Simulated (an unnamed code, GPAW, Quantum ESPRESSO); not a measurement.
# The valence band of ZnS as photoemission sees it, part 2 of 7

Wanted: projected DOS of ZnS, weighted into photoemission and X-ray emission spectra, at several levels of theory.

unnamed code, Quantum ESPRESSO 7.5 and GPAW 26.7.0; DFT, PBEsol, plane-wave PAW, default files, scalar-relativistic (the session's first sound run).

So far: Starting point; The base run.

## Step 2: The base run (continued)

ELF in the ac plane at fractional y = 0.000, with atoms of Zn and S within 0.2 Å of it. It is the smooth field of the valence electrons, not physical close to the nuclei.

Values, 24 rows by 14 columns, each cell a mean:
```
0.02 0.04 0.12 0.19 0.32 0.57 0.67 0.69 0.66 0.50 0.27 0.17 0.09 0.03
0.17 0.17 0.18 0.25 0.46 0.65 0.70 0.71 0.69 0.60 0.39 0.22 0.17 0.17
0.10 0.10 0.12 0.20 0.34 0.49 0.57 0.59 0.55 0.45 0.29 0.17 0.11 0.10
0.03 0.04 0.04 0.06 0.12 0.20 0.26 0.28 0.25 0.17 0.10 0.05 0.04 0.04
0.32 0.29 0.23 0.17 0.13 0.13 0.15 0.15 0.14 0.13 0.14 0.18 0.26 0.30
0.75 0.75 0.72 0.59 0.36 0.19 0.16 0.16 0.16 0.23 0.43 0.63 0.74 0.75
0.42 0.61 0.83 0.83 0.64 0.32 0.18 0.16 0.20 0.42 0.72 0.84 0.78 0.55
0.07 0.31 0.75 0.83 0.72 0.41 0.19 0.14 0.23 0.52 0.77 0.83 0.64 0.21
0.79 0.81 0.82 0.75 0.57 0.28 0.10 0.06 0.13 0.37 0.63 0.78 0.83 0.81
0.59 0.58 0.52 0.42 0.25 0.10 0.04 0.02 0.05 0.14 0.30 0.45 0.55 0.58
0.11 0.14 0.17 0.17 0.14 0.11 0.10 0.09 0.10 0.12 0.15 0.17 0.16 0.13
0.00 0.01 0.09 0.17 0.20 0.31 0.40 0.43 0.38 0.27 0.19 0.16 0.06 0.01
0.02 0.04 0.12 0.19 0.32 0.57 0.67 0.69 0.65 0.49 0.26 0.17 0.09 0.03
0.17 0.17 0.18 0.25 0.46 0.65 0.70 0.71 0.70 0.60 0.39 0.22 0.17 0.17
0.10 0.10 0.12 0.19 0.34 0.49 0.56 0.58 0.55 0.44 0.29 0.17 0.11 0.10
0.03 0.03 0.04 0.06 0.12 0.20 0.27 0.29 0.25 0.17 0.10 0.05 0.04 0.03
0.32 0.30 0.24 0.17 0.13 0.13 0.15 0.15 0.14 0.13 0.14 0.19 0.26 0.31
0.74 0.75 0.71 0.58 0.36 0.19 0.16 0.16 0.16 0.23 0.43 0.63 0.73 0.75
0.42 0.62 0.83 0.83 0.64 0.32 0.18 0.16 0.19 0.41 0.72 0.84 0.79 0.55
0.10 0.32 0.75 0.83 0.71 0.41 0.19 0.13 0.22 0.52 0.77 0.83 0.64 0.23
0.76 0.80 0.82 0.75 0.57 0.28 0.11 0.06 0.13 0.38 0.64 0.78 0.82 0.78
0.59 0.57 0.52 0.41 0.25 0.10 0.04 0.02 0.05 0.14 0.30 0.45 0.54 0.58
0.12 0.14 0.17 0.17 0.14 0.11 0.10 0.10 0.10 0.12 0.15 0.18 0.17 0.13
0.00 0.01 0.09 0.17 0.20 0.31 0.39 0.42 0.37 0.26 0.18 0.16 0.06 0.01
```
Columns run along a (3.8 Å), rows up along c (12.5 Å). Atoms in or near the plane, at fractional coordinates: Zn at (0.00, 0.50), Zn at (0.00, 0.00), S at (0.00, 0.69), S at (0.00, 0.19).

The spectra weight each projected shell by its atomic cross section (Dirac–Hartree–Slater) and angular factor, for linear light with the analyser at 30° from the polarisation. Broadening, on top of any smearing of the DOS itself: a Gaussian of 0.6 eV and a Lorentzian of 0.05 eV plus 0.03 times the binding energy (full widths), Fermi edge at 300 K. Curves are cut 10 eV under the photon energy, above any shell that the free atom's threshold puts out of reach, or at the lower edge of the window: 11 eV at 21.2 eV, 14.6 eV at 100 eV, 14.6 eV at 250 eV, 14.6 eV at 1486.7 eV and 14.6 eV at 5950 eV. A star in tables and legends marks shells that hold the states left over by the projection (1.1 % of the filled ones), a stand-in for orbitals that the files don't project on. Dipole terms alone, which is rough above 3 keV; no background, satellites or final-state effects.

Share of each shell in the spectrum's area (%), by photon energy:

| shell | 21.2 eV | 100 eV | 250 eV | 1486.7 eV | 5950 eV |
| --- | --- | --- | --- | --- | --- |
| Zn 4s | 0.1 | 0.4 | 0.3 | 2.7 | 14.1 |
| Zn 3d | 24.4 | 85.4 | 89.2 | 71.6 | 26.6 |
| S 3s | 0.0 | 3.9 | 3.2 | 16.5 | 52.5 |
| S 3p | 75.2 | 10.3 | 7.2 | 9.1 | 6.4 |

At this level the gap is 1.99 eV on the path.

## Step 3: With LDA

This step: DFT, LDA, plane-wave PAW, default files, scalar-relativistic (unnamed code).

The run is repeated with LDA on the same cell, to see how much the levels hang on the functional.

File input.yaml:

```yaml
crystal:
  lattice:
    - [3.8227, 0.0, 0.0]
    - [-1.91135, 3.310555311, 0.0]
    - [0.0, 0.0, 12.52]
  atoms:
    - { symbol: Zn, position: [0.6666666667, 0.3333333333, 0.75] }
    - { symbol: Zn, position: [0.3333333333, 0.6666666667, 0.25] }
    - { symbol: Zn, position: [0.0, 0.0, 0.5] }
    - { symbol: Zn, position: [0.0, 0.0, 0.0] }
    - { symbol: S, position: [0.6666666667, 0.3333333333, 0.9375] }
    - { symbol: S, position: [0.3333333333, 0.6666666667, 0.4375] }
    - { symbol: S, position: [0.0, 0.0, 0.6875] }
    - { symbol: S, position: [0.0, 0.0, 0.1875] }
kpoints:
  mp_grid: { grid: [6, 6, 2] }
  band_path:
    path:
      - [[0.0, 0.0, 0.0], [0.5, 0.0, 0.0], [0.333333, 0.333333, 0.0], [0.0, 0.0, 0.0], [0.0, 0.0, 0.5], [0.5, 0.0, 0.5], [0.333333, 0.333333, 0.5], [0.0, 0.0, 0.5]]
      - [[0.5, 0.0, 0.5], [0.5, 0.0, 0.0]]
      - [[0.333333, 0.333333, 0.5], [0.333333, 0.333333, 0.0]]
    npoints: 10
scf:
  occupations: { method: fermi_dirac, width: 0.02 }
  n_extra_bands: 20
hamiltonian:
  xc: lda
  pseudopotentials: { kind: paw }
output:
  forces: true
  stress: true
  dos:
    projected: true
    de: 0.05
    e_range: [-36, 12]
    nscf_kmesh: { grid: [12, 12, 4] }
  fatbands: true
```

Launch:

```sh
$ dft run input.yaml --threads 4 --pin off --max-ram 12288MiB --backend cpu --events-out ev --progress --plain --runs-dir out
```

Numbers of over 12 decimals in the logs are rounded to 6 here.

What it wrote:

```text
[...]
Crystal: 8 atoms, lattice volume = 158.444 Å³
Basis set: ecut = 420 eV, 3077 PW (Γ)
Bands: 56, of which v1, the nominal top of the filled ones, is band 36 counted from 1 (35 counted from 0)
Symmetry: 12 space group operations
[...]
k-points: 14 of 72
[...]
SCF iter   1: F=—  HF=-16469.608350 eV  |F-HF|=—  |Δ(HF+E_count)|=         —  Δρ=7.02e-3  dr2=7.44e-2  ethr=1.77e-3  ⟨swp⟩=7.4  Hψ=3833  notcnv=0  defer=56
[...]
SCF iter   8: F=-16469.582541 eV  HF=-16469.582541 eV  |F-HF|=9.83e-8  |Δ(HF+E_count)|=   1.21e-8  Δρ=7.36e-6  dr2=5.17e-8  ethr=1.39e-10  ⟨swp⟩=10.7  Hψ=3960  notcnv=0
SCF 1 converged in 8 iterations: F = -16469.582541 eV  dr2 = 5.17e-8
[...]
NSCF: frozen V_eff on 93 k-points
[...]
SCF converged after 8 iterations
Free energy (F): -16469.582541 eV
[...]
Internal energy: -16469.582541 eV  (E = F + TS)
E sigma→0 (E₀):  -16469.582541 eV
Fermi energy:    6.409906 eV
[...]
--- Forces (eV/Å), atoms counted from 1 ---
  atom   1  Zn    -0.00000000    -0.00000000     0.00266113
  atom   2  Zn     0.00000000     0.00000000     0.00266113
  atom   3  Zn     0.00000000    -0.00000000     0.01998932
  atom   4  Zn     0.00000000     0.00000000     0.01998932
  atom   5  S     -0.00000000    -0.00000000     0.01709800
  atom   6  S      0.00000000     0.00000000     0.01709800
  atom   7  S      0.00000000     0.00000000    -0.03975092
  atom   8  S      0.00000000    -0.00000000    -0.03975092
  max |Σ_I F_I| component: 4.96e-6 eV/Å
--- Stress (GPa, compression-positive) ---
       -4.722779       0.000000      -0.000000
        0.000000      -4.722779       0.000000
        0.000000      -0.000000      -4.884547
  P = ⅓ Tr σ = -4.7767 GPa (-47.767 kbar)
--- Band table (eV; the first three rows and the last of 14) ---
  k-point 0: bands = [... 32 lower, 5.0061, 5.4246, 5.4658, 5.4658, 7.3389, 8.4355, 8.6326, 8.8667, ... 16 higher]
  k-point 1: bands = [... 32 lower, 5.3206, 5.3206, 5.3206, 5.3206, 8.2316, 8.2316, 8.5579, 8.5579, ... 16 higher]
  k-point 2: bands = [... 32 lower, 4.6683, 4.6781, 5.1870, 5.2415, 8.5145, 9.4165, 9.5267, 9.8411, ... 16 higher]
  k-point 13: bands = [... 32 lower, 3.6412, 3.6412, 3.8410, 3.8410, 9.6464, 9.6464, 10.4920, 10.4920, ... 16 higher]
```

Elapsed: 25 s, on 4 threads of Intel Xeon Platinum 8488C (Sapphire Rapids), shared host; peak memory 0.86 GiB; 97 s of CPU time.

Numbers from this step:

```
free energy                                    : -16469.5825 eV
Fermi energy                                   : 6.410 eV
pressure                                       : -4.777 GPa
gap on the k-mesh                              : 1.873 eV
share of occupied states in no projected shell : 0.0113 of the occupied states in the window
gap on the path                                : 1.873 eV
least direct gap on the path                   : 1.873 eV
```

The electronic bands at the labelled points (eV, zero at the valence-band maximum; v1 is the highest filled band, c1 the lowest empty one):

| point | v4 | v3 | v2 | v1 | c1 | c2 | c3 | c4 |
| --- | --- | --- | --- | --- | --- | --- | --- | --- |
| Γ | -0.46 | -0.04 | 0.00 | 0.00 | 1.87 | 2.97 | 3.17 | 3.40 |
| halfway | -1.09 | -1.08 | -0.56 | -0.45 | 3.46 | 3.95 | 4.12 | 4.61 |
| M | -1.61 | -1.59 | -1.12 | -0.88 | 3.09 | 3.14 | 3.56 | 4.15 |
| halfway | -1.86 | -1.68 | -1.41 | -1.32 | 3.71 | 3.88 | 4.69 | 5.19 |
| K | -2.33 | -1.78 | -1.78 | -1.33 | 4.31 | 4.74 | 4.74 | 5.04 |
| halfway | -1.59 | -1.36 | -0.98 | -0.64 | 4.11 | 4.44 | 4.59 | 4.95 |
| Γ | -0.46 | -0.04 | 0.00 | 0.00 | 1.87 | 2.97 | 3.17 | 3.40 |
| halfway | -0.30 | -0.30 | -0.04 | -0.04 | 2.20 | 3.00 | 3.10 | 3.29 |
| A | -0.14 | -0.14 | -0.14 | -0.14 | 2.77 | 2.77 | 3.09 | 3.09 |
| halfway | -0.87 | -0.87 | -0.65 | -0.65 | 3.63 | 3.63 | 4.22 | 4.22 |
| L | -1.53 | -1.53 | -1.11 | -1.11 | 3.48 | 3.48 | 3.82 | 3.82 |
| halfway | -2.00 | -2.00 | -1.33 | -1.33 | 4.25 | 4.25 | 4.45 | 4.45 |
| H | -1.82 | -1.82 | -1.62 | -1.62 | 4.18 | 4.18 | 5.03 | 5.03 |
| halfway | -1.27 | -1.27 | -0.77 | -0.77 | 4.03 | 4.03 | 5.00 | 5.00 |
| A | -0.14 | -0.14 | -0.14 | -0.14 | 2.77 | 2.77 | 3.09 | 3.09 |
| jump to L | -1.53 | -1.53 | -1.11 | -1.11 | 3.48 | 3.48 | 3.82 | 3.82 |
| halfway | -1.64 | -1.35 | -1.26 | -0.94 | 3.26 | 3.29 | 3.62 | 4.03 |
| M | -1.61 | -1.59 | -1.12 | -0.88 | 3.09 | 3.14 | 3.56 | 4.15 |
| jump to H | -1.82 | -1.82 | -1.62 | -1.62 | 4.18 | 4.18 | 5.03 | 5.03 |
| halfway | -2.17 | -1.69 | -1.69 | -1.48 | 4.36 | 4.36 | 4.52 | 5.53 |
| K | -2.33 | -1.78 | -1.78 | -1.33 | 4.31 | 4.74 | 4.74 | 5.04 |

Of the projections kept (Zn s, Zn d, S s, S p, not projected), the largest for each band there; the rest of the weight can lie on other orbitals:

| point | v4 | v3 | v2 | v1 | c1 | c2 | c3 | c4 |
| --- | --- | --- | --- | --- | --- | --- | --- | --- |
| Γ | S p 0.89 | S p 0.90 | S p 0.90 | S p 0.90 | Zn s 0.63 | Zn s 0.53 | Zn s 0.49 | Zn s 0.49 |
| M | S p 0.90 | S p 0.89 | S p 0.89 | S p 0.89 | not projected 0.44 | not projected 0.60 | not projected 0.48 | not projected 0.63 |
| K | S p 0.87 | S p 0.89 | S p 0.89 | S p 0.91 | not projected 0.47 | not projected 0.64 | not projected 0.64 | not projected 0.76 |
| Γ | S p 0.89 | S p 0.90 | S p 0.90 | S p 0.90 | Zn s 0.63 | Zn s 0.53 | Zn s 0.49 | Zn s 0.49 |
| A | S p 0.89 | S p 0.89 | S p 0.89 | S p 0.89 | Zn s 0.54 | Zn s 0.54 | Zn s 0.50 | Zn s 0.50 |
| L | S p 0.85 | S p 0.85 | S p 0.89 | S p 0.89 | not projected 0.53 | not projected 0.53 | not projected 0.49 | not projected 0.49 |

Maxima picked by a test of local sharpness, so broad peaks and shoulders can be missing; peaks within 0.45 eV of a curve's cut are left out. Valence peaks, by row:

| photon energy (eV) | binding energy (eV) | height (% of the maximum within 13 eV) | main shell | its share (%) |
| --- | --- | --- | --- | --- |
| 21.2 | 6.252 | 100 | Zn 3d | 82.42 |
| 21.2 | 4.702 | 23.58 | S 3p | 79.92 |
| 21.2 | 1.302 | 45.89 | S 3p | 95.85 |
| 40.8 | 12.05 | 5.308 | S 3s | 79.61 |
| 40.8 | 6.152 | 100 | Zn 3d | 98.76 |
| 40.8 | 1.302 | 5.409 | S 3p | 62.37 |
| 900 | 12.05 | 8.421 | S 3s | 85.4 |
| 900 | 6.152 | 100 | Zn 3d | 98.56 |
| 900 | 1.352 | 5.598 | S 3p | 62.19 |
| 1487 | 12.05 | 15.02 | S 3s | 89.99 |
| 1487 | 6.152 | 100 | Zn 3d | 97.97 |
| 1487 | 1.352 | 6.552 | S 3p | 65.73 |
| 9252 | 12.05 | 100 | S 3s | 92.8 |
| 9252 | 6.152 | 58.04 | Zn 3d | 85.5 |
| 9252 | 4.652 | 24.19 | Zn 4s | 66.42 |

Spectra as before, but with a recipe of its own (widths, and in some runs the light), which changes peak heights and what is resolved: Gaussian 0.2 eV, Lorentzian 0.2 eV plus 0.03 times the binding energy, linear light, analyser at 54.7°, Fermi edge at 300 K; some photon energies differ too.

The two runs compared:

| quantity | this run | base run | difference |
| --- | --- | --- | --- |
| gap on the path (eV) | 1.8731 | 1.9903 | -0.117 |
| least direct gap on the path (eV) | 1.8731 | 1.9903 | -0.117 |
| gap on the k-mesh (eV) | 1.8731 | 1.9903 | -0.117 |

One result that differs is the gap on the path, 1.87 eV against 1.99 eV.

At this level the gap is 1.87 eV on the path.

## Step 4: A coarser DOS mesh

This step: DFT, PBEsol, plane-wave PAW, default files, scalar-relativistic (unnamed code).

A coarser mesh is cheaper; this run shows what it does to the DOS. The DOS is also smeared by Gaussians here, in place of tetrahedra.

input.yaml, the sections that differ from step 3:

```yaml
kpoints:
  mp_grid: { grid: [6, 6, 2] }
hamiltonian:
  xc: pbesol
  pseudopotentials: { kind: paw }
output:
  forces: true
  stress: true
  dos:
    projected: true
    de: 0.05
    e_range: [-36, 12]
    nscf_kmesh: { grid: [3, 3, 1] }
    method: { smearing: { sigma: 0.3, scheme: gaussian } }
# crystal, scf: as in step 3
```

What it wrote:

```text
[...]
Crystal: 8 atoms, lattice volume = 158.444 Å³
Basis set: ecut = 420 eV, 3077 PW (Γ), exchange–correlation on 54×54×180 points (8 copies of the dense FFT grid, shifted against one another)
Bands: 56, of which v1, the nominal top of the filled ones, is band 36 counted from 1 (35 counted from 0)
Symmetry: 12 space group operations
[...]
k-points: 14 of 72
[...]
SCF iter   1: F=—  HF=-16669.729336 eV  |F-HF|=—  |Δ(HF+E_count)|=         —  Δρ=5.31e-3  dr2=5.32e-2  ethr=1.77e-3  ⟨swp⟩=7.4  Hψ=3836  notcnv=0  defer=55
[...]
SCF iter   7: F=-16669.711572 eV  HF=-16669.711571 eV  |F-HF|=7.84e-8  |Δ(HF+E_count)|=   2.10e-6  Δρ=6.15e-6  dr2=8.06e-8  ethr=1.39e-10  ⟨swp⟩=10.0  Hψ=4371  notcnv=0
SCF 1 converged in 7 iterations: F = -16669.711572 eV  dr2 = 8.06e-8
[...]
SCF converged after 7 iterations
Free energy (F): -16669.711572 eV
[...]
Internal energy: -16669.711572 eV  (E = F + TS)
E sigma→0 (E₀):  -16669.711572 eV
Fermi energy:    6.648295 eV
[...]
--- Forces (eV/Å), atoms counted from 1 ---
  atom   1  Zn     0.00000000    -0.00000000     0.00643261
  atom   2  Zn    -0.00000000     0.00000000     0.00643261
  atom   3  Zn     0.00000000    -0.00000000     0.02044443
  atom   4  Zn     0.00000000     0.00000000     0.02044443
  atom   5  S      0.00000000    -0.00000000     0.01376560
  atom   6  S      0.00000000     0.00000000     0.01376560
  atom   7  S      0.00000000     0.00000000    -0.04063533
  atom   8  S     -0.00000000    -0.00000000    -0.04063533
  max |Σ_I F_I| component: 1.46e-5 eV/Å
--- Stress (GPa, compression-positive) ---
       -2.151372       0.000000       0.000000
        0.000000      -2.151372       0.000000
        0.000000       0.000000      -2.336656
  P = ⅓ Tr σ = -2.2131 GPa (-22.131 kbar)
--- Band table (eV; the first three rows and the last of 14) ---
  k-point 0: bands = [... 32 lower, 5.1869, 5.6049, 5.6456, 5.6456, 7.6359, 8.7139, 8.9104, 9.1492, ... 16 higher]
  k-point 1: bands = [... 32 lower, 5.5009, 5.5009, 5.5009, 5.5009, 8.5115, 8.5115, 8.8368, 8.8368, ... 16 higher]
  k-point 2: bands = [... 32 lower, 4.8499, 4.8600, 5.3682, 5.4218, 8.7911, 9.6811, 9.7985, 10.1173, ... 16 higher]
  k-point 13: bands = [... 32 lower, 3.8255, 3.8255, 4.0233, 4.0233, 9.8875, 9.8875, 10.7489, 10.7489, ... 16 higher]
```

Wall time 3.4 s (4 threads); peak memory 0.65 GiB; 12 s of CPU time.

Numbers from this step:

| Property | Result |
| --- | --- |
| free energy | -16669.7116 eV |
| Fermi energy | 6.648 eV |
| pressure | -2.213 GPa |
| gap on the k-mesh | 1.990 eV |
| share of occupied states in no projected shell | 0.0106 of the occupied states in the window |

The two runs compared:

| quantity | this run | base run | difference |
| --- | --- | --- | --- |
| gap on the k-mesh (eV) | 1.9903 | 1.9903 | -1.2e-14 |

(Continued in part 3 of 7.)

[Logs are printed without paths, hosts, clocks, repeated set-up lines and the standing remarks that a program may print on its own settings, such as how far it seeks lower states.]

[Hosts, paths, dates, database ids (printed as entryN), source tags and the programs' standing remarks are cut or masked in the printed files.]

[Maps of the electrostatic potential energy from the unnamed code leave out the sawtooth potential of an applied field or a dipole correction, so their vacuum need not be flat; work functions include it.]

[Peak lists hold at most the 14 tallest peaks of each spectrum; further lines can be left out.]
